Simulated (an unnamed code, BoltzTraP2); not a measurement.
## Strain and the band edges of ZnCdSe2

What does a small strain do to the gap and valleys of ZnCdSe2? The cell was relaxed beforehand at this level; its volume lies 6.0 % under that of the starting entry.

Program: the unnamed code. Level of theory: DFT PBEsol, scalar-relativistic, plane waves, PAW. Results are calculated unless marked as measured.

**1. The structure**

The structure is trigonal, space group P3m1 (No. 156). The conventional cell has a = 4.125 Å, b = 4.125 Å, c = 6.830 Å, α = 90.00°, β = 90.00°, γ = 120.00°. Nearest to Zn lie 4 Se at 2.44 to 2.49 Å. Nearest to Cd lie 4 Se at 2.59 to 2.62 Å. Se has 3 Zn at 2.49 Å and 1 Cd at 2.62 Å nearest. Nearest to Se lie 1 Zn at 2.44 Å and 3 Cd at 2.59 Å. Farther neighbours and most contacts between anions are not listed.

Structure file:

```cif
data_structure
_symmetry_space_group_name_H-M 'P3m1'
_symmetry_Int_Tables_number 156
_cell_length_a 4.1249
_cell_length_b 4.1249
_cell_length_c 6.8300
_cell_angle_alpha 90.000
_cell_angle_beta 90.000
_cell_angle_gamma 120.000
_cell_volume 100.64
loop_
_atom_site_label
_atom_site_type_symbol
_atom_site_symmetry_multiplicity
_atom_site_Wyckoff_symbol
_atom_site_fract_x
_atom_site_fract_y
_atom_site_fract_z
_atom_site_occupancy
Zn1 Zn 1 a 0.00000 0.00000 0.00118 1
Cd1 Cd 1 c 0.66667 0.33333 0.49345 1
Se1 Se 1 c 0.66667 0.33333 0.10926 1
Se2 Se 1 a 0.00000 0.00000 0.64412 1
```

**2. Tighter thresholds**

The runs that follow take small differences, which need a base closer to rest than an ordinary relaxation gives.

The input, input.yaml:

```yaml
crystal:
  lattice:
    - [4.1248590168, -2.818e-07, 0.0]
    - [-2.0624292643, 3.5722328365, 0.0]
    - [0.0, 0.0, 6.8299942149]
  atoms:
    - { symbol: Zn, position: [0.0, 0.0, 0.0011783398] }
    - { symbol: Cd, position: [0.6666666667, 0.3333333333, 0.4934456776] }
    - { symbol: Se, position: [0.6666666667, 0.3333333333, 0.1092564984] }
    - { symbol: Se, position: [0.0, 0.0, 0.6441194841] }
kpoints:
  mp_grid: { grid: [12, 12, 6] }
hamiltonian:
  xc: pbesol
scf:
  occupations: { method: fixed }
output:
  forces: true
  stress: true
  eigenvalues: true
relax:
  adjacent_minimum: "off"
  f_tol: 0.001
  max_steps: 60
  cell: { stress_tol: 0.01 }
```

Started as:

```
dft run input.yaml --threads 2 --pin off --max-ram 5120MiB --backend cpu --events-out ev --progress --plain --runs-dir out
```

Numbers of over 12 decimals in the logs are rounded to 6 here.

The log of the run:

```text
Engine: dft, x86_64-unknown-linux-gnu
Pseudopotentials: kind: paw
Pseudopotential: Zn, paw, valence charge 12, recommended cutoff 420 eV (normal), Zn.paw
Pseudopotential: Cd, paw, valence charge 20, recommended cutoff 420 eV (normal), Cd.paw
Pseudopotential: Se, paw, valence charge 16, recommended cutoff 420 eV (normal), Se.paw
Functional definition: PBEsol
  exchange = pbesol_x
[...]
cell:  # Å, volume = 100.5938 Å³
    - [4.123569, -2.817430321787002e-7, 0]
    - [-2.061784, 3.571115, 0]
    - [0, 0, 6.831158]
  atoms:
    - { symbol: Zn, position: [-2.775557561562891e-17, 0, 0.0011642] }
    - { symbol: Cd, position: [0.666667, 0.333333, 0.493326] }
    - { symbol: Se, position: [0.666667, 0.333333, 0.109313] }
    - { symbol: Se, position: [-2.7755575615628914e-17, 0, 0.644197] }
[key lines of the parts left out:]
SCF converged after 6 iterations
Free energy (F): -22315.756186 eV
Fermi energy:    7.304993 eV
P = ⅓ Tr σ = 0.0003 GPa (0.003 kbar)
```

Run time: 67 s. Hardware: 2 threads of AMD EPYC 7R43, shared host; peak memory 0.62 GiB.

Little changed from the start: no atom moved by 0.005 Å and no cell edge by 0.1 %.

This step gave:

```
free energy                         : -22315.7562 eV
pressure                            : 2.75e-4 GPa
energy per atom                     : -5578.9390 eV
volume per atom                     : 25.15 Å³
VBM k                               : 0, 0, 0
CBM k                               : 0, 0, 0
gap on the ground-state mesh        : 0.6560 eV
direct gap on the ground-state mesh : 0.6560 eV
```

**3. Effective masses**

Central differences along 13 directions give the curvature at each extremum. Two step lengths are used, which the caption names.

The input, input.yaml:

```yaml
crystal:
  lattice:
    - [4.1235685875, -2.817e-07, 0.0]
    - [-2.0617840497, 3.5711152919, 0.0]
    - [0.0, 0.0, 6.8311577852]
  atoms:
    - { symbol: Zn, position: [0.0, 0.0, 0.0011641996] }
    - { symbol: Cd, position: [0.6666666667, 0.3333333333, 0.4933257001] }
    - { symbol: Se, position: [0.6666666667, 0.3333333333, 0.1093128349] }
    - { symbol: Se, position: [0.0, 0.0, 0.6441972654] }
kpoints:
  mp_grid: { grid: [12, 12, 6] }
hamiltonian:
  xc: pbesol
scf:
  occupations: { method: gaussian, width: 0.01 }
  n_extra_bands: 10
output:
  eigenvalues: true
  eigenstates:
    kpoints:
      - [0.0, 0.0, 0.0]
      - [0.005250291, -0.002625145, 0.0]
      - [0.0, 0.004546885, 0.0]
      - [0.0, 0.0, 0.0086977]
      - [0.003712516, 0.001358876, 0.0]
      - [0.003712516, -0.005071391, 0.0]
      - [0.003712516, -0.001856258, 0.006150203]
      - [0.003712516, -0.001856258, -0.006150203]
      [... 98 more points cut here ...]
checkpoint:
  read: start.run
  write: ck
  compress: false
  write_wavefunctions: false
  write_every: 100000
```

The log of the run:

```text
Warning: checkpoint.read: basis.xc_grid differs: saved 2, current 1 (points along each axis for each point of the dense box; where the key is left out runs that use forces, runs that use the stress, dielectric runs by a finite field, finite-displacement phonons, runs of phonons.displacement_patterns under a GGA or a meta-GGA, phonons by method: dfpt, dielectric runs by the response, runs on support functions, runs on [...]
[...]
--- Band table (eV; the first three rows and the last of 100) ---
  k-point 0: bands = [... 28 lower, 6.2915, 7.0377, 7.3050, 7.3050, 7.9610, 9.5371, 12.8766, 12.8766, ... 6 higher]
  k-point 1: bands = [... 28 lower, 6.3337, 6.3337, 7.2508, 7.2508, 8.5912, 9.6234, 12.8332, 12.9140, ... 6 higher]
  k-point 2: bands = [... 28 lower, 6.4369, 6.4369, 7.1238, 7.1238, 9.1735, 9.9261, 12.5057, 13.0165, ... 6 higher]
  k-point 99: bands = [... 28 lower, 4.1887, 4.7138, 5.8484, 5.9939, 10.7647, 10.9236, 12.6206, 13.2138, ... 6 higher]
[key lines of the parts left out:]
SCF converged after 2 iterations
Free energy (F): -22315.756214 eV
Fermi energy:    7.633026 eV
```

Run time: 29 s. Hardware: 2 threads; peak memory 0.62 GiB.

Numbers from this step:

- energy per atom: -5578.9391 eV
- gap: 0.656 eV
- least direct gap at the extrema: 0.656 eV

Principal masses from central differences at 0.008 and 0.03 1/Å; none where several bands meet, where no mass tensor could be fitted or where the gap at the point is too small for a parabola. Band extrema:

| band | point | k1 | k2 | k3 | valleys in the zone | degeneracy | E - E_VBM (eV) | direct gap there (eV) | m1 (m_e) | m2 (m_e) | m3 (m_e) | DOS mass of one valley (m_e) | conductivity mass (m_e) | non-parabolicity (1/eV) |
| --- | --- | --- | --- | --- | --- | --- | --- | --- | --- | --- | --- | --- | --- | --- |
| conduction | Γ | 0 | 0 | 0 | 1 | 1 | 0.656 | 0.656 | 0.0682 | 0.0682 | 0.0747 | 0.0703 | 0.0702 | 1.3 |
| valence | Γ | 0 | 0 | 0 | 1 | 2 | 0 | 0.656 | - | - | - | - | - | - |

The refined gap is 0.656 eV, within a few meV of the value on the ground-state mesh.

**4. Strained cell: uniform, +0.5 %**

Uniform scaling of the cell gives the volume potentials and the stiffness against it.

The cell differs from the one that the last finished run ended in (a 4.124 → 4.144 Å, b 4.124 → 4.144 Å, c 6.831 → 6.865 Å).

The input, input.yaml:

```yaml
crystal:
  lattice:
    - [4.1441864304, -2.832e-07, 0.0]
    - [-2.07209297, 3.5889708683, 0.0]
    - [0.0, 0.0, 6.8653135741]
  atoms:
    - { symbol: Zn, position: [0.0, 0.0, 0.0011641996] }
    - { symbol: Cd, position: [0.6666666667, 0.3333333333, 0.4933257001] }
    - { symbol: Se, position: [0.6666666667, 0.3333333333, 0.1093128349] }
    - { symbol: Se, position: [0.0, 0.0, 0.6441972654] }
kpoints:
  mp_grid: { grid: [6, 6, 4] }
hamiltonian:
  xc: pbesol
scf:
  occupations: { method: gaussian, width: 0.01 }
  n_extra_bands: 8
output:
  forces: true
  stress: true
  eigenvalues: true
  eigenstates: { kpoints: [[0.0, 0.0, 0.0], [0.0, 0.0, 0.0]] }
  write_potential: true
  volumetric_format: npy
relax:
  adjacent_minimum: "off"
  f_tol: 0.002
  max_steps: 30
```

The log of the run:

```text
[...]
--- Relaxed structure (3 steps of the walk, 3 accepted, 0 SCFs on fresh bases) ---
  F+E_penalty+E_count = -22315.74614348 eV   max|allowed force component| = 1.711e-3 eV/Å
  atoms:
    - { symbol: Zn, position: [-2.7755575615628914e-17, 0, 0.000765148] }
    - { symbol: Cd, position: [0.666667, 0.333333, 0.493785] }
    - { symbol: Se, position: [0.666667, 0.333333, 0.109568] }
    - { symbol: Se, position: [-2.7755575615628914e-17, 0, 0.643883] }
[key lines of the parts left out:]
SCF converged after 5 iterations
Free energy (F): -22315.746143 eV
Fermi energy:    7.400875 eV
P = ⅓ Tr σ = -0.8120 GPa (-8.120 kbar)
```

Wall time 13 s (2 threads); peak memory 0.47 GiB; 26 s of CPU time.

Hardly anything moved in the relaxation; the energy changed by under 0.2 meV an atom.

From the run's Fermi level; bands 1 to 32 are filled. Levels at the listed points:

| k1 | k2 | k3 | band 30 (eV) | band 31 (eV) | band 32 (eV) | band 33 (eV) | band 34 (eV) | band 35 (eV) |
| --- | --- | --- | --- | --- | --- | --- | --- | --- |
| 0 | 0 | 0 | -0.5673 | -0.3094 | -0.3094 | 0.3093 | 1.904 | 5.273 |
| 0 | 0 | 0 | -0.5673 | -0.3094 | -0.3094 | 0.3093 | 1.904 | 5.273 |

The pressure is -0.81 GPa.

**5. Strained cell: uniform, -0.5 %**

The opposite sign, so that central differences cancel the even orders.

The cell differs from the one that the last finished run ended in (a 4.144 → 4.103 Å, b 4.144 → 4.103 Å, c 6.865 → 6.797 Å).

Changes to input.yaml since step 4:

```diff
@@ -2,5 +2,5 @@
   lattice:
-    - [4.1441864304, -2.832e-07, 0.0]
-    - [-2.07209297, 3.5889708683, 0.0]
-    - [0.0, 0.0, 6.8653135741]
+    - [4.1029507445, -2.803e-07, 0.0]
+    - [-2.0514751295, 3.5532597154, 0.0]
+    - [0.0, 0.0, 6.7970019963]
   atoms:
```

The log of the run:

```text
[...]
Crystal: 4 atoms, lattice volume = 99.092 Å³
Basis set: ecut = 420 eV, 1943 PW (Γ), exchange–correlation on 60×60×96 points (8 copies of the dense FFT grid, shifted against one another)
Bands: 40, of which v1, the nominal top of the filled ones, is band 32 counted from 1 (31 counted from 0)
Symmetry: 6 space group operations
[...]
--- Relaxed structure (3 steps of the walk, 3 accepted, 0 SCFs on fresh bases) ---
  F+E_penalty+E_count = -22315.74587199 eV   max|allowed force component| = 9.474e-4 eV/Å
  atoms:
    - { symbol: Zn, position: [-2.775219732472267e-17, 0, 0.0015204] }
    - { symbol: Cd, position: [0.666667, 0.333333, 0.492853] }
    - { symbol: Se, position: [0.666667, 0.333333, 0.109089] }
    - { symbol: Se, position: [-2.775234827321264e-17, 0, 0.644538] }
[key lines of the parts left out:]
SCF converged after 5 iterations
Free energy (F): -22315.745872 eV
Fermi energy:    7.874070 eV
P = ⅓ Tr σ = 0.8873 GPa (8.873 kbar)
```

It took 13 s on 2 threads; peak memory 0.48 GiB; 26 s of CPU time.

No atom moved by 0.005 Å in the relaxation.

From the run's Fermi level; bands 1 to 32 are filled. Levels at the listed points:

| k1 | k2 | k3 | band 30 (eV) | band 31 (eV) | band 32 (eV) | band 33 (eV) | band 34 (eV) | band 35 (eV) |
| --- | --- | --- | --- | --- | --- | --- | --- | --- |
| 0 | 0 | 0 | -0.6238 | -0.3456 | -0.3456 | 0.3455 | 1.902 | 5.211 |
| 0 | 0 | 0 | -0.6238 | -0.3456 | -0.3456 | 0.3455 | 1.902 | 5.211 |

The pressure is 0.89 GPa.

**6. Strained cell: along x, +0.5 %**

A stretch along x gives the potentials and stresses for that axis.

The cell differs from the one that the last finished run ended in (a 4.103 → 4.144 Å, b 4.103 → 4.129 Å, c 6.797 → 6.831 Å).

Changes to input.yaml since step 5:

```diff
@@ -2,5 +2,5 @@
   lattice:
-    - [4.1029507445, -2.803e-07, 0.0]
-    - [-2.0514751295, 3.5532597154, 0.0]
-    - [0.0, 0.0, 6.7970019963]
+    - [4.1441864304, -2.817e-07, 0.0]
+    - [-2.07209297, 3.5711152919, 0.0]
+    - [0.0, 0.0, 6.8311577852]
   atoms:
```

The log of the run:

```text
[...]
--- Relaxed structure (3 steps of the walk, 3 accepted, 0 SCFs on fresh bases) ---
  F+E_penalty+E_count = -22315.74945260 eV   max|allowed force component| = 1.558e-3 eV/Å
  atoms:
    - { symbol: Zn, position: [-0.0002777, -0.0005554, 0.00119651] }
    - { symbol: Cd, position: [0.666740, 0.333480, 0.493713] }
    - { symbol: Se, position: [0.665956, 0.331913, 0.109217] }
    - { symbol: Se, position: [0.000914765, 0.00182953, 0.643874] }
[key lines of the parts left out:]
SCF converged after 5 iterations
Free energy (F): -22315.749453 eV
Fermi energy:    7.559888 eV
P = ⅓ Tr σ = -0.2632 GPa (-2.632 kbar)
```

Elapsed: 26 s, on 2 threads; peak memory 0.52 GiB; 52 s of CPU time.

Relaxation path:

| step | energy less that of the first step (eV) | largest force component (eV/Å) |
| --- | --- | --- |
| 1 | 0.0000 | 0.0372 |
| 2 | -0.0002 | 0.0090 |
| 3 | -0.0002 | 0.0016 |

Forces are held to the 2 operations that the run works with; a distortion that breaks them can't arise in this run.

Final coordinates:

```cif
data_structure
_symmetry_space_group_name_H-M 'P 1'
_symmetry_Int_Tables_number 1
_cell_length_a 4.1442
_cell_length_b 4.1287
_cell_length_c 6.8312
_cell_angle_alpha 90.000
_cell_angle_beta 90.000
_cell_angle_gamma 120.124
_cell_volume 101.10
loop_
_atom_site_label
_atom_site_type_symbol
_atom_site_fract_x
_atom_site_fract_y
_atom_site_fract_z
_atom_site_occupancy
Zn1 Zn 0.99972 0.99944 0.00120 1
Cd2 Cd 0.66674 0.33348 0.49371 1
Se3 Se 0.66596 0.33191 0.10922 1
Se4 Se 0.00091 0.00183 0.64387 1
```

From the run's Fermi level; bands 1 to 32 are filled. Levels at the listed points:

| k1 | k2 | k3 | band 30 (eV) | band 31 (eV) | band 32 (eV) | band 33 (eV) | band 34 (eV) | band 35 (eV) |
| --- | --- | --- | --- | --- | --- | --- | --- | --- |
| 0 | 0 | 0 | -0.5827 | -0.339 | -0.3199 | 0.3199 | 1.884 | 5.217 |
| 0 | 0 | 0 | -0.5827 | -0.339 | -0.3199 | 0.3199 | 1.884 | 5.217 |

**7. Strained cell: along x, -0.5 %**

The opposite sign, so that central differences cancel the even orders.

The cell differs from the one that the last finished run ended in (a 4.144 → 4.103 Å, b 4.129 → 4.118 Å, γ 120.1 → 119.9°).

Changes to input.yaml since step 6:

```diff
@@ -2,4 +2,4 @@
   lattice:
-    - [4.1441864304, -2.817e-07, 0.0]
-    - [-2.07209297, 3.5711152919, 0.0]
+    - [4.1029507445, -2.817e-07, 0.0]
+    - [-2.0514751295, 3.5711152919, 0.0]
     - [0.0, 0.0, 6.8311577852]
```

The log of the run:

```text
[...]
Crystal: 4 atoms, lattice volume = 100.091 Å³
Basis set: ecut = 420 eV, 1959 PW (Γ), exchange–correlation on 60×60×96 points (8 copies of the dense FFT grid, shifted against one another)
Bands: 40, of which v1, the nominal top of the filled ones, is band 32 counted from 1 (31 counted from 0)
Symmetry: 2 space group operations
[...]
--- Relaxed structure (4 steps of the walk, 4 accepted, 0 SCFs on fresh bases) ---
  F+E_penalty+E_count = -22315.74929661 eV   max|allowed force component| = 1.473e-3 eV/Å
  atoms:
    - { symbol: Zn, position: [0.000279087, 0.000558175, 0.0010325] }
    - { symbol: Cd, position: [0.666544, 0.333089, 0.492906] }
    - { symbol: Se, position: [0.667441, 0.334882, 0.109510] }
    - { symbol: Se, position: [-0.00093093, -0.00186186, 0.644551] }
[key lines of the parts left out:]
SCF converged after 4 iterations
Free energy (F): -22315.749297 eV
Fermi energy:    7.720276 eV
P = ⅓ Tr σ = 0.2827 GPa (2.827 kbar)
```

It took 33 s on 2 threads; peak memory 0.53 GiB.

Step by step:

| step | energy less that of the first step (eV) | largest force component (eV/Å) |
| --- | --- | --- |
| 1 | 0.0000 | 0.0388 |
| 2 | -0.0002 | 0.0117 |
| 3 | -0.0003 | 0.0021 |
| 4 | -0.0003 | 0.0015 |

The run keeps the 2 symmetry operations that it works with, so distortions that break them were not tested.

The relaxed structure:

```xyz
4
Lattice="4.1030 0.0000 0.0000 -2.0515 3.5711 0.0000 0.0000 0.0000 6.8312" Properties=species:S:1:pos:R:3 pbc="T T T"
Zn    0.0000    0.0020    0.0071
Cd    2.0515    1.1895    3.3671
Se    2.0515    1.1959    0.7481
Se    0.0000   -0.0066    4.4030
```

From the run's Fermi level; bands 1 to 32 are filled. Levels at the listed points:

| k1 | k2 | k3 | band 30 (eV) | band 31 (eV) | band 32 (eV) | band 33 (eV) | band 34 (eV) | band 35 (eV) |
| --- | --- | --- | --- | --- | --- | --- | --- | --- |
| 0 | 0 | 0 | -0.6182 | -0.3446 | -0.3249 | 0.3249 | 1.913 | 5.213 |
| 0 | 0 | 0 | -0.6182 | -0.3446 | -0.3249 | 0.3249 | 1.913 | 5.213 |

First to last step the energy falls by 0.000 eV; the largest move, 0.007 Å, is that of Se4.

(Part 1 of 2 ends here.)

[Launcher and loader lines and one remark on files are left out of these logs.]

[Logs are printed without paths, hosts, clocks, repeated set-up lines and the standing remarks that a program may print on its own settings, such as how far it seeks lower states.]

[Hosts, paths, dates, database ids (printed as entryN), source tags and the programs' standing remarks are cut or masked in the printed files.]
